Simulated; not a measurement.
# From PBEsol to G0W0: Te2Mo (layers cut from the bulk crystal)

How far does one-shot GW move the PBEsol gap of Te2Mo (layers cut from the bulk crystal)?

Method: PBEsol, then G0W0 on it, plane waves, PAW.

### 1. Set-up

The cell holds 6 atoms: 4 Te and 2 Mo. Cell: a = 3.518 Å, b = 3.518 Å, c = 48.400 Å, α = 90.0°, β = 90.0°, γ = 120.0°. It derives from Te2Mo. Regions: layer 1, 3 atoms (2 Te and 1 Mo); layer 2, 3 atoms (2 Te and 1 Mo). Vacuum lies along c.

The start is a generated structure, not a measured one. At the settings of the band run the largest force is still 0.12 eV/Å. Spin-orbit coupling is left out unless a step names it. The Coulomb interaction is cut off across the vacuum.

### 2. Relaxing the structure

A relaxation at this level of theory: leftover forces would pass straight into the levels.

This step: DFT, PBEsol-D3(BJ), plane waves, PAW; PAW set soft_1.

The input, input.yaml:

```yaml
crystal:
  lattice:
    - [3.5182, 0.0, 0.0]
    - [-1.7591, 3.0468505756, 0.0]
    - [0.0, 0.0, 48.4]
  atoms:
    - { symbol: Te, position: [0.33333333, 0.66666667, 0.3905786247] }
    - { symbol: Mo, position: [0.66666667, 0.33333333, 0.4278223112] }
    - { symbol: Te, position: [0.33333333, 0.66666667, 0.4650659977] }
    - { symbol: Te, position: [0.66666667, 0.33333333, 0.5349340023] }
    - { symbol: Mo, position: [0.33333333, 0.66666667, 0.5721776888] }
    - { symbol: Te, position: [0.66666667, 0.33333333, 0.6094213753] }
  periodic: [true, true, false]
kpoints:
  mp_grid: { grid: [9, 9, 1] }
hamiltonian:
  xc: pbesol
  dispersion: d3bj
  pseudopotentials: { kind: paw, paw: { folder: soft_1 }, xc_functional: pbe }
scf:
  occupations: { method: fermi_dirac, width: 0.02 }
relax:
  f_tol: 0.01
  max_steps: 100
  cell: {}
```

Started as:

```
$ dft run input.yaml --threads 2 --pin off --max-ram 73728MiB --backend cuda --events-out ev --progress --plain --runs-dir out --devices 1 --max-vram 13GiB
```

Numbers of over 12 decimals in the logs are rounded to 6 here.

Log:

```text
GPUs: using 1 of 1 available (devices: 1).
Engine: dft, x86_64-unknown-linux-gnu
Pseudopotentials: kind: paw
Pseudopotential: Te, paw, valence charge 16, recommended cutoff 420 eV (normal), soft_1/Te.paw
Pseudopotential: Mo, paw, valence charge 14, recommended cutoff 420 eV (normal), soft_1/Mo.paw
Functional definition: PBEsol
  exchange = pbesol_x
  correlation = pbesol_c
device memory: the entry about to start is reckoned to put 3.5 GiB on a device that reports 49.6 GiB free (of which the cap on the GPU budget leaves the run 13.0 GiB)
GPU FFT provider: cuFFT
GPU libraries: cuBLAS 13.8.2, cuFFT 12.4.0, cuSOLVER 12.3.4
Crystal: 6 atoms, lattice volume = 518.820 Å³
Basis set: ecut = 420 eV, 10115 PW (Γ), exchange–correlation on 48×48×648 points (8 copies of the dense FFT grid, shifted against one another)
Bands: 56, of which v1, the nominal top of the filled ones, is band 46 counted from 1 (45 counted from 0)
Symmetry: 12 space group operations
Space group: P-3m1 (ITA 164), of the structure as read, at distance tolerance 8.0e-5 Å
k-points: 12 of 81
Non-local potential: Te, projectors of the file, l = 0: 2, l = 1: 2, l = 2: 2, l = 3: 1
Non-local potential: Mo, projectors of the file, l = 0: 3, l = 1: 2, l = 2: 2, l = 3: 1
PAW form: soft (Blöchl's): semilocal exchange-correlation on the pseudo side does not see the compensation charge
PAW frozen core: Te, regenerated for the run's functional, and the local potential with it (the file was generated under x = pbe(κ = 0.804, μ = 0.219515), c = pbe(β = 0.066725))
PAW frozen core: Mo, regenerated for the run's functional, and the local potential with it (the file was generated under x = pbe(κ = 0.804, μ = 0.219515), c = pbe(β = 0.066725))
PAW one-centre angular grid: Te, 590 points (default); XC on 64 Gauss nodes
PAW one-centre angular grid: Mo, 590 points (default); XC on 64 Gauss nodes
Initial density: superposition of atomic densities (neutral atoms: chi_scale 0, normalization atom)
Initial wavefunctions: pseudopotential atomic-orbital guess
GPU buffer pool allocated for 186624 grid points (all kernels)
GPU transforms: local potential and band sums: pruned to the plane-wave sphere, on 24×24×324
Functional: x = pbesol(κ = 0.804, μ = 0.123457), c = pbesol(β = 0.046)
SCF iter   1: F=—  HF=-37407.073204 eV  |F-HF|=—  |Δ(HF+E_count)|=         —  Δρ=2.75e-2  dr2=5.31e0  ethr=3.10e-3  ⟨swp⟩=21.2  Hψ=4898  notcnv=0
preconditioner: auto → Resta (q_TF=auto, 2.045 Å⁻¹)  ε∞=2.6  [insulator: Δε(μ)=1.094 eV  Ē_g=7.741 eV  σ=0.020 eV  W_gap=1.00  n_scr=30 (ndim 8)  ℏωp=9.8 eV  f_vac=0.696  D(μ)=0.00/eV (n_scr^D=0)  ε∞_Penn≈2.6  vacuum switching on, ρ_ref=4.3e-3 e/Å³]
SCF iter   2: F=—  HF=-37406.175261 eV  |F-HF|=—  |Δ(HF+E_count)|=   8.98e-1  Δρ=1.54e-2  dr2=4.65e0  ethr=3.10e-3  ⟨swp⟩=4.0  Hψ=1569  notcnv=0  defer=36
SCF iter   3: F=—  HF=-37405.733417 eV  |F-HF|=—  |Δ(HF+E_count)|=   4.42e-1  Δρ=1.03e-2  dr2=8.50e-1  ethr=3.10e-3  ⟨swp⟩=3.5  Hψ=1081  notcnv=0  defer=36
SCF iter   4: F=—  HF=-37405.616418 eV  |F-HF|=—  |Δ(HF+E_count)|=   1.17e-1  Δρ=4.36e-3  dr2=1.22e-1  ethr=9.24e-4  ⟨swp⟩=2.7  Hψ=1034  notcnv=0  defer=36
SCF iter   5: F=—  HF=-37405.601405 eV  |F-HF|=—  |Δ(HF+E_count)|=   1.50e-2  Δρ=6.37e-4  dr2=1.41e-3  ethr=1.32e-4  ⟨swp⟩=3.4  Hψ=1409  notcnv=0  defer=36
SCF iter   6: F=—  HF=-37405.601409 eV  |F-HF|=—  |Δ(HF+E_count)|=   3.53e-6  Δρ=2.15e-4  dr2=9.62e-4  ethr=1.53e-6  ⟨swp⟩=4.7  Hψ=1803  notcnv=0  defer=36
SCF iter   7: F=—  HF=-37405.601607 eV  |F-HF|=—  |Δ(HF+E_count)|=   1.98e-4  Δρ=1.64e-4  dr2=1.71e-3  ethr=1.05e-6  ⟨swp⟩=2.6  Hψ=868  notcnv=0  defer=36
SCF iter   8: F=—  HF=-37405.601615 eV  |F-HF|=—  |Δ(HF+E_count)|=   7.76e-6  Δρ=6.03e-5  dr2=2.21e-4  ethr=1.05e-6  ⟨swp⟩=2.3  Hψ=858  notcnv=0  defer=36
SCF iter   9: F=—  HF=-37405.601132 eV  |F-HF|=—  |Δ(HF+E_count)|=   4.82e-4  Δρ=1.95e-5  dr2=2.25e-5  ethr=2.40e-7  ⟨swp⟩=2.2  Hψ=861  notcnv=0  defer=36
SCF iter  10: F=—  HF=-37405.601783 eV  |F-HF|=—  |Δ(HF+E_count)|=   6.51e-4  Δρ=6.16e-6  dr2=2.82e-7  ethr=2.45e-8  ⟨swp⟩=2.7  Hψ=940  notcnv=0  defer=36
SCF iter  11: F=-37405.601783 eV  HF=-37405.601783 eV  |F-HF|=1.59e-8  |Δ(HF+E_count)|=   3.67e-9  Δρ=1.89e-6  dr2=2.62e-8  ethr=1.09e-10  ⟨swp⟩=8.0  Hψ=3248  notcnv=0
SCF 1 converged in 11 iterations: F = -37405.601783 eV  dr2 = 2.62e-8
  greatest PAW one-centre occupation: 0.998 electrons in one spin orbital (limit 2), on the Mo atom at site 4 (counted from 0), in its partial waves of l = 0
relax step   1: F+E_penalty+E_count = -37405.60178332 eV  Δ(F+E_penalty+E_count) = +0.000e0 eV  max|allowed force component| = 2.493e-1 eV/Å  Δτ_max = 0.0000 Å  P = -5.984 N/m  Ω = 518.820 Å³  fix = [c, alpha, beta]  reactions: c +0.000 N/m  (11 SCF iters, dr2 threshold 1.00e-7 eV, accepted)
[...]
relax step   2: F+E_penalty+E_count = -37405.70694465 eV  Δ(F+E_penalty+E_count) = -1.052e-1 eV  max|allowed force component| = 2.178e-1 eV/Å  Δτ_max = 0.1958 Å  P = +3.895 N/m  Ω = 483.257 Å³  energy of the carried Pulay correction = +2.382e-3 eV  fix = [c, alpha, beta]  reactions: c +0.000 N/m  (10 SCF iters, dr2 threshold 6.00e-7 eV, accepted)
[...]
relax step   3: F+E_penalty+E_count = -37405.72054857 eV  Δ(F+E_penalty+E_count) = -1.360e-2 eV  max|allowed force component| = 1.986e-1 eV/Å  Δτ_max = 0.0613 Å  P = -1.391 N/m  Ω = 500.690 Å³  energy of the carried Pulay correction = +1.179e-3 eV  fix = [c, alpha, beta]  reactions: c -0.000 N/m  (8 SCF iters, dr2 threshold 6.00e-7 eV, accepted)
[...]
relax step   4: F+E_penalty+E_count = -37405.73581572 eV  Δ(F+E_penalty+E_count) = -1.527e-2 eV  max|allowed force component| = 3.973e-2 eV/Å  Δτ_max = 0.0527 Å  P = +0.132 N/m  Ω = 495.971 Å³  energy of the carried Pulay correction = +1.498e-3 eV  fix = [c, alpha, beta]  reactions: c +0.000 N/m  (8 SCF iters, dr2 threshold 6.00e-7 eV, accepted)
[...]
relax step   5: F+E_penalty+E_count = -37405.73608453 eV  Δ(F+E_penalty+E_count) = -2.688e-4 eV  max|allowed force component| = 5.812e-2 eV/Å  Δτ_max = 0.0310 Å  P = -0.147 N/m  Ω = 495.349 Å³  energy of the carried Pulay correction = +1.540e-3 eV  fix = [c, alpha, beta]  reactions: c -0.000 N/m  (8 SCF iters, dr2 threshold 9.87e-8 eV, accepted)
[...]
relax step   6: F+E_penalty+E_count = -37405.73656688 eV  Δ(F+E_penalty+E_count) = -4.823e-4 eV  max|allowed force component| = 1.191e-3 eV/Å  Δτ_max = 0.0091 Å  P = +0.009 N/m  Ω = 495.733 Å³  energy of the carried Pulay correction = +1.514e-3 eV  fix = [c, alpha, beta]  reactions: c +0.000 N/m  (6 SCF iters, dr2 threshold 2.11e-7 eV, accepted)
[...]
relax step   7: F+E_penalty+E_count = -37405.73506509 eV  Δ(F+E_penalty+E_count) = +1.502e-3 eV  max|allowed force component| = 1.224e-3 eV/Å  Δτ_max = 0.0000 Å  P = +0.006 N/m  Ω = 495.733 Å³  fix = [c, alpha, beta]  reactions: c +0.000 N/m  stress off target by 6.03e-3 N/m on what of the cell is left free  SCF on the basis re-selected at this cell (its energy is not comparable with the rows above)  (9 SCF iters)
basis re-selected at this cell: Δ(F+E_penalty+E_count) = +1.502e-3 eV, ΔP = -0.003 N/m vs the last step (what re-selecting the basis moved, of the pressure what is left beyond the Pulay correction that the steps carried, after the strain that the cell walked since its last selection, with what the two solves' SCF thresholds leave and, on support functions, any second-order correction that the steps lacked; it is no m [...]
SCF converged after 9 iterations
Free energy (F): -37405.735065 eV
Harris-Foulkes:  -37405.735065 eV  (|F-HF|=1.75e-10)
Internal energy: -37405.735065 eV  (E = F + TS)
E sigma→0 (E₀):  -37405.735065 eV
Fermi energy:    -4.233879 eV
--- Per-component energies (eV) ---
  E_band       = -2725.366490
  E_kinetic    = 1543.509016
  E_local      = -594225.714044  (includes V_loc(G=0)·N_el)
  E_nonlocal   = 579.030040
  E_hartree    = 296070.552730
  E_xc         = -839.663473
  E_vxc        = -850.309840  (∫ρ·V_xc dr)
  E_paw        = -24687.132452  (= ΣΔE_a)
  E_vpaw       = -1912.988249  (= ΣTr[D̂ρ^β])
  E_aug_tail   = 0.000444  (compensation charges beyond the density's cutoff)
  E_ewald      = 284154.520149
  E_disp       = -2.755319  (pairwise vdW)
  E_core_change = 1.917845  (= ΣΔE_core)
  E_smearing   = -0.000000  (= −TS)
  E_closure    = 0.000000  (closes the sum)
  Σ components = -37405.735065   (vs F -37405.735065, Δ=0.00e0)
--- Forces (eV/Å), atoms counted from 1 ---
  atom   1  Te    -0.00000000     0.00000000     0.00095442
  atom   2  Mo     0.00000000    -0.00000000    -0.00059660
  atom   3  Te     0.00000000     0.00000000     0.00122433
  atom   4  Te     0.00000000    -0.00000000    -0.00122433
  atom   5  Mo     0.00000000     0.00000000     0.00059660
  atom   6  Te    -0.00000000    -0.00000000    -0.00095442
  max |Σ_I F_I| component: 9.25e-18 eV/Å
--- 2D stress c σ (N/m, compression-positive) ---
        0.006027       0.000000      -0.000000
        0.000000       0.006027       0.000000
       -0.000000       0.000000       0.000000
  P = ½ c Tr σ = 0.0060 N/m
--- Band table (eV; the first three rows and the last of 12) ---
  k-point 0: bands = [... 42 lower, -5.6639, -5.6314, -5.6314, -4.5846, -1.6009 (-1.6009°), -1.6009 (-1.6009°), -1.4184 (-1.4184°), -1.4184 (-1.4184°), ... 6 higher]
  k-point 1: bands = [... 42 lower, -5.8116, -5.6153, -5.5907, -4.7112, -2.2097, -2.1388, -2.1043, -1.9978, ... 6 higher]
  k-point 2: bands = [... 42 lower, -5.8575, -5.8553, -5.7761, -5.4839, -3.2681, -3.0321, -2.6113, -2.5284, ... 6 higher]
  k-point 11: bands = [... 42 lower, -6.7030, -6.7030, -5.0418, -4.8125, -3.5507, -3.5507, -3.5200, -2.7926, ... 6 higher]
  ° read free of the cell's end (the report's vacuum.weakly_bound_levels)
--- Relaxed structure (6 steps of the walk, 6 accepted, 1 SCFs on fresh bases) ---
  F+E_penalty+E_count = -37405.73506509 eV   max|allowed force component| = 1.224e-3 eV/Å   (the final SCF, on the basis selected at the relaxed cell)
  cell:  # Å, volume = 495.7334 Å³
    - [3.439031, 0.0, 0]
    - [-1.719516, 2.978288, 0]
    - [0, 0, 48.4]
  atoms:
    - { symbol: Te, position: [0.333333, 0.666667, 0.393591] }
    - { symbol: Mo, position: [0.666667, 0.333333, 0.431076] }
    - { symbol: Te, position: [0.333333, 0.666667, 0.468637] }
    - { symbol: Te, position: [0.666667, 0.333333, 0.531363] }
    - { symbol: Mo, position: [0.333333, 0.666667, 0.568924] }
    - { symbol: Te, position: [0.666667, 0.333333, 0.606409] }
```

Elapsed: 24 s, on 1 × NVIDIA H100 80GB HBM3 (shared by 6 runs) with 2 threads of AMD EPYC 7R13 (Zen 3), shared host; peak memory 1.1 GiB; 31 s of CPU time.

Step by step:

| step | energy less that of the first step (eV) | largest force component (eV/Å) | volume (Å³) |
| --- | --- | --- | --- |
| 1 | 0.0000 | 0.2493 | 518.82 |
| 2 | -0.1052 | 0.2178 | 483.26 |
| 3 | -0.1188 | 0.1986 | 500.69 |
| 4 | -0.1340 | 0.0397 | 495.97 |
| 5 | -0.1343 | 0.0581 | 495.35 |
| 6 | -0.1348 | 0.0012 | 495.73 |
| 7* | -0.1333 | 0.0012 | 495.73 |

Relaxation steps marked * repeat the geometry before them on a plane-wave basis chosen anew for their cell, so energy and pressure can jump there.

Forces are held to the 12 operations that the run works with; a distortion that breaks them can't arise in this run.

| cell as run | before | after | change |
| --- | --- | --- | --- |
| a (Å) | 3.518 | 3.439 | -2.3 % |
| b (Å) | 3.518 | 3.439 | -2.3 % |

The atoms that moved most (Å, along periodic axes as changes of fractional coordinates times the final cell, across vacuum about the mean position):

| atom | dx | dy | dz | length |
| --- | --- | --- | --- | --- |
| Te3 | 0.000 | 0.000 | 0.173 | 0.173 |
| Te4 | 0.000 | 0.000 | -0.173 | 0.173 |
| Mo5 | 0.000 | 0.000 | -0.157 | 0.157 |
| Mo2 | 0.000 | 0.000 | 0.157 | 0.157 |
| Te6 | 0.000 | 0.000 | -0.146 | 0.146 |
| Te1 | 0.000 | 0.000 | 0.146 | 0.146 |

Final coordinates:

```cif
data_structure
_symmetry_space_group_name_H-M 'P 1'
_symmetry_Int_Tables_number 1
_cell_length_a 3.4390
_cell_length_b 3.4390
_cell_length_c 48.4000
_cell_angle_alpha 90.000
_cell_angle_beta 90.000
_cell_angle_gamma 120.000
_cell_volume 495.73
loop_
_atom_site_label
_atom_site_type_symbol
_atom_site_fract_x
_atom_site_fract_y
_atom_site_fract_z
_atom_site_occupancy
Te1 Te 0.33333 0.66667 0.39359 1
Mo2 Mo 0.66667 0.33333 0.43108 1
Te3 Te 0.33333 0.66667 0.46864 1
Te4 Te 0.66667 0.33333 0.53136 1
Mo5 Mo 0.33333 0.66667 0.56892 1
Te6 Te 0.66667 0.33333 0.60641 1
```

### 3. The PBEsol band structure

The cheap functional maps the bands first; the places of the edges decide which points the dearer methods must see.

This step: DFT, PBEsol, plane waves, PAW; PAW set soft_1.

The cell differs from the one that the last finished run ended in (c 48.400 → 43.800 Å).

The input, input.yaml:

```yaml
crystal:
  lattice:
    - [3.4390311384, 0.0, 0.0]
    - [-1.7195155692, 2.9782883303, 0.0]
    - [0.0, 0.0, 43.8]
  atoms:
    - { symbol: Te, position: [0.3333333333, 0.6666666667, 0.3824154895] }
    - { symbol: Mo, position: [0.6666666667, 0.3333333333, 0.4238373024] }
    - { symbol: Te, position: [0.3333333333, 0.6666666667, 0.4653428773] }
    - { symbol: Te, position: [0.6666666667, 0.3333333333, 0.5346571227] }
    - { symbol: Mo, position: [0.3333333333, 0.6666666667, 0.5761626976] }
    - { symbol: Te, position: [0.6666666667, 0.3333333333, 0.6175845105] }
  periodic: [true, true, false]
kpoints:
  mp_grid: { grid: [6, 6, 1] }
  band_path:
    path:
      - [0, 0, 0]
      - [0.5, 0, 0]
      - [0.3333333333333, 0.3333333333333, 0]
      - [0, 0, 0]
    npoints: 10
hamiltonian:
  xc: pbesol
  pseudopotentials: { kind: paw, paw: { folder: soft_1 }, xc_functional: pbe }
scf:
  occupations: { method: fermi_dirac, width: 0.02 }
  n_extra_bands: 6
output:
  eigenvalues: true
  forces: true
  stress: true
  write_density: true
  write_potential: true
  elf: true
  volumetric_format: npy
```

Log:

```text
[...]
GPUs: using 1 of 1 available (devices: 1).
[...]
GPU FFT provider: cuFFT
GPU libraries: cuBLAS 13.8.2, cuFFT 12.4.0, cuSOLVER 12.3.4
Crystal: 6 atoms, lattice volume = 448.618 Å³
Basis set: ecut = 420 eV, 8715 PW (Γ), exchange–correlation on 48×48×600 points (8 copies of the dense FFT grid, shifted against one another)
Bands: 52, of which v1, the nominal top of the filled ones, is band 46 counted from 1 (45 counted from 0)
Symmetry: 12 space group operations
[...]
k-points: 7 of 36
[...]
GPU buffer pool allocated for 172800 grid points (all kernels)
[...]
SCF iter   1: F=—  HF=-37404.383026 eV  |F-HF|=—  |Δ(HF+E_count)|=         —  Δρ=2.80e-2  dr2=4.67e0  ethr=3.10e-3  ⟨swp⟩=14.7  Hψ=2304  notcnv=0
[...]
SCF iter  11: F=-37402.979192 eV  HF=-37402.979192 eV  |F-HF|=5.14e-9  |Δ(HF+E_count)|=   4.59e-8  Δρ=1.21e-6  dr2=1.95e-8  ethr=1.09e-10  ⟨swp⟩=28.6  Hψ=4159  notcnv=0
SCF 1 converged in 11 iterations: F = -37402.979192 eV  dr2 = 1.95e-8
[...]
NSCF: frozen V_eff on 31 k-points
WARN: The output density's exchange-correlation potential varies sharply where the density is thin. Do not read a vacuum level from v_tot or v_xc, or from such a field of the output density. On a cell that repeats whose density bears no net charge and no dipole along the vacuum's axis use v_es (v_loc + v_h of the components); under efield.dipole_correction with no amplitude use v_es + v_field, which holds any externa [...]
SCF converged after 11 iterations
Free energy (F): -37402.979192 eV
[...]
Internal energy: -37402.979192 eV  (E = F + TS)
E sigma→0 (E₀):  -37402.979192 eV
Fermi energy:    -4.225286 eV
[...]
--- Forces (eV/Å), atoms counted from 1 ---
  atom   1  Te    -0.00000000     0.00000000    -0.11773304
  atom   2  Mo    -0.00000000    -0.00000000    -0.08516375
  atom   3  Te     0.00000000     0.00000000    -0.03937056
  atom   4  Te     0.00000000    -0.00000000     0.03937056
  atom   5  Mo    -0.00000000     0.00000000     0.08516375
  atom   6  Te     0.00000000    -0.00000000     0.11773304
  max |Σ_I F_I| component: 3.24e-17 eV/Å
--- 2D stress c σ (N/m, compression-positive) ---
        4.498844       0.000000       0.000000
        0.000000       4.498844       0.000000
        0.000000       0.000000       0.000000
  P = ½ c Tr σ = 4.4988 N/m
--- Band table (eV; the first three rows and the last of 7) ---
  k-point 0: bands = [... 42 lower, -5.6635, -5.6310, -5.6310, -4.5846, -1.6004 (-1.6004°), -1.6004 (-1.6004°), -1.4182, -1.4182, ... 2 higher]
  k-point 1: bands = [... 42 lower, -5.9242, -5.6845, -5.6575, -5.0454, -2.7771, -2.6589, -2.4680, -2.3253, ... 2 higher]
  k-point 2: bands = [... 42 lower, -6.0456, -5.8760, -5.4425, -5.3026, -3.4843, -3.1610, -3.0701, -2.8456, ... 2 higher]
  k-point 6: bands = [... 42 lower, -6.7026, -6.7026, -5.0391, -4.8098, -3.5502, -3.5502, -3.5195, -2.7922, ... 2 higher]
  ° read free of the cell's end (the report's vacuum.weakly_bound_levels)
```

Run time: 8.2 s. Hardware: 1 × NVIDIA H100 80GB HBM3 (shared by 6 runs) with 2 threads; peak memory 1.1 GiB; 7.2 s of CPU time.

The column dr2 measures how far the density is from self-consistency, as an energy; F and HF (Harris–Foulkes) agree once it is small.

Numbers from this step:

```
filled bands                    : 46
gap                             : 0.6483 eV
valence top at                  : Γ
conduction bottom at            : k = (0.200, 0.200, 0.000)
least direct gap                : 1.260 eV
cell height                     : 43.8 Å
thickness between outer atoms   : 10.30 Å
ionisation potential (top face) : 4.585 eV
electron affinity (top face)    : 3.936 eV
```

The gap is indirect, with the least direct gap 0.61 eV higher.

Electronic bands along the path, in eV, zero at the top of the highest nominally filled band:

| point | band 43 | band 44 | band 45 | band 46 | band 47 | band 48 | band 49 | band 50 |
| --- | --- | --- | --- | --- | --- | --- | --- | --- |
| Γ | -1.08 | -1.05 | -1.05 | 0.00 | 2.98 | 2.98 | 3.17 | 3.17 |
| halfway | -1.27 | -1.21 | -1.13 | -1.08 | 1.17 | 1.46 | 1.89 | 2.00 |
| M | -1.18 | -1.16 | -0.56 | -0.27 | 1.33 | 1.38 | 1.48 | 1.76 |
| halfway | -2.21 | -1.93 | -0.62 | -0.39 | 1.24 | 1.35 | 1.67 | 1.92 |
| K | -2.12 | -2.12 | -0.45 | -0.23 | 1.03 | 1.03 | 1.07 | 1.79 |
| halfway | -1.21 | -1.16 | -0.90 | -0.75 | 0.75 | 1.23 | 1.60 | 1.70 |
| Γ | -1.08 | -1.05 | -1.05 | 0.00 | 2.98 | 2.98 | 3.17 | 3.17 |

Electrostatic potential energy in the ca plane at fractional y = 0.333, with atoms of Mo and Te within 0.2 Å of it. With pseudopotentials it is smooth inside the atoms' cores, unlike the true potential.

Values in eV, 5 rows by 16 columns, each cell a mean:
```
  0   0   0   0   0   0  -3  -6 -25 -29  -6  -3  -4 -26 -24  -6
  0   0   0   0   0   0  -1  -4 -39 -42  -6  -2  -7 -18 -21  -5
  0   0   0   0   0   0  -3  -5 -27 -31  -6  -3  -4 -26 -24  -6
  0   0   0   0   0  -1  -7 -13  -6  -6 -12  -9  -2  -6  -6 -12
  0   0   0   0   0  -1  -7 -14  -6  -5 -13  -9  -2  -5  -6 -12
```
Columns run along c (16.0 Å, from fractional 0.22 to 0.59 of the cell; values clipped at the 3rd and 97th percentile), rows up along a (3.4 Å). Atoms in or near the plane, at fractional coordinates: Mo at (0.42, 0.67), Te at (0.53, 0.67).

ELF in the ca plane at fractional y = 0.333, with atoms of Mo and Te within 0.2 Å of it. It is the smooth field of the valence electrons, not physical close to the nuclei.

Ten even steps from '0' (0.00) to '9' (0.71), each cell a mean:
```
00000000000000023567764465347765314886567632
00000000000000000124534899834432127962135643
00000000000000000012325967943321029840014643
00000000000000000013335988943321028951025643
00000000000000001345653688535653216975357632
00000000000000136777775333357777522687777422
00000000000001369987677533577678831235553233
00000000000001479987677544677678841123442234
00000000000001257987776322467778721467775322
```
Columns run along c (16.0 Å, from fractional 0.22 to 0.59 of the cell), rows up along a (3.4 Å). Atoms in or near the plane, at fractional coordinates: Mo at (0.42, 0.67), Te at (0.53, 0.67).

(Continued in part 2 of 2.)

[Paths, hosts, dates, memory and timing lines, banners, echoed tables and standing remarks are left out of the program output.]

[Logs are printed without paths, hosts, clocks, repeated set-up lines and the standing remarks that a program may print on its own settings, such as how far it seeks lower states.]

[Runs of the session that timed out or met a known fault of the program may be left out.]

[Cells called generated may have been cut or substituted from an entry of the Crystallography Open Database or the Materials Project.]

[Hosts, paths, dates, database ids (printed as entryN), source tags and the programs' standing remarks are cut or masked in the printed files.]
